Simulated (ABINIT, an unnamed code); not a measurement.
## Osmium: heat capacity C_V against temperature, fitted and tested on a withheld row

System: Osmium, 2 Os in the cell, space group P6_3/mmc. Cell as run: a = 2.712, b = 2.712, c = 4.293 Å, angles 90.0, 90.0, 120.0°, 2 atoms.

Method: DFT LDA, scalar-relativistic, plane waves, PseudoDojo norm-conserving pseudopotentials (ABINIT 10.8.3). Settings shared by all rows: cutoff 33 Ha, 12×12×6 k-mesh, nonlocal form Legendre, Gaussian occupations, smearing width 0.01 Ha, 3×3×2 q-mesh, DOS mesh 19×19×10. The base run prints -0.70 GPa, mostly the error of a finite basis; the relaxation, with a smoothed and higher cutoff, had brought the cell to rest. These are harmonic frequencies at zero temperature: anharmonic shifts and linewidths and thermal expansion are left out. Spin-orbit coupling is left out, which can matter for the heavy elements here. Electron-phonon sums were run after this but are left out, since no second program bore their λ out within 30 %; a λ that a log prints is not taken as a result. The q mesh stands for a supercell only 8.1 Å across, so branches between the solved wavevectors are rough. The cutoff lies under the value recommended for these files.

Harmonic thermodynamic functions per atom, summed over the density of states scaled to three modes an atom; melting is ignored.

Computed values, one withheld:

```tsv
temperature (K)	heat capacity C_V (J/mol-atom/K)
0	0.00
50	5.34
100	15.52
200	21.97
300	23.56
400	24.15
500	?
600	24.59
700	24.68
800	24.74
900	24.78
1000	24.81
```

Q: Choose a law, fit it, and give the withheld heat capacity C_V (temperature = 500 K).

**Law.** At high temperature the harmonic heat capacity approaches 3R as C_V = 3R (1 − Θ²/20T² + b/T⁴), a parabola in 1/T², with Θ the second-moment Debye temperature. Only rows above 0.85 × 3R are used. In symbols, C_V = c0 + c1 w + c2 w², w = 10⁴/T², with heat capacity C_V in J/mol-atom/K.

**Fit.** Least squares on 8 rows gives c0 = 24.9397, c1 = -12.849 and c2 = 3.8791.

```tsv
temperature (K)	w	computed	fit	computed − fit
200	0.25	21.97	21.970	0.000
300	0.11111	23.56	23.560	0.000
400	0.0625	24.15	24.152	-0.002
600	0.027778	24.59	24.586	0.004
700	0.020408	24.68	24.679	0.001
800	0.015625	24.74	24.740	0.000
900	0.012346	24.78	24.782	-0.002
1000	0.01	24.81	24.812	-0.002
```

The intercept, 24.94, stands against 3R = 24.94 J/(mol K). From the linear term, Θ = √(−20 × 10⁴ c1 / c0) = 321 K.

**Prediction.** At temperature = 500 K, w = 0.04, so the law predicts 24.432 J/mol-atom/K. The computed value is 24.43 J/mol-atom/K, within one unit of its last digit of the prediction. The row lies between fitted rows, so this is an interpolation. The miss is of the size of the rounding of the printed values.

Wall times in the study that this comes from, which may hold more runs than are used here (ABINIT, LDA, Os, 2 atoms, k-mesh 12×12×6, cutoff 33 Ha), on shared hosts:

| run | q-mesh | hardware | wall time |
| --- | --- | --- | --- |
| single point | – | 16 MPI ranks of Arm Neoverse V2 | 9.1 s |
| phonons by linear response | 3×3×2 | 16 MPI ranks of Arm Neoverse V2 | 15 min |
| phonon density of states | 3×3×2 | 1 thread of Arm Neoverse V2 | 0.69 s |

Each time is that of one step. Some steps read the files of earlier runs, which need not all be listed here.

[Host names and launcher messages were left out of these logs when they were recorded.]

[Logs are printed without paths, hosts, clocks, repeated set-up lines and the standing remarks that a program may print on its own settings, such as how far it seeks lower states.]

[Hosts, paths, dates, database ids (printed as entryN), source tags and the programs' standing remarks are cut or masked in the printed files.]
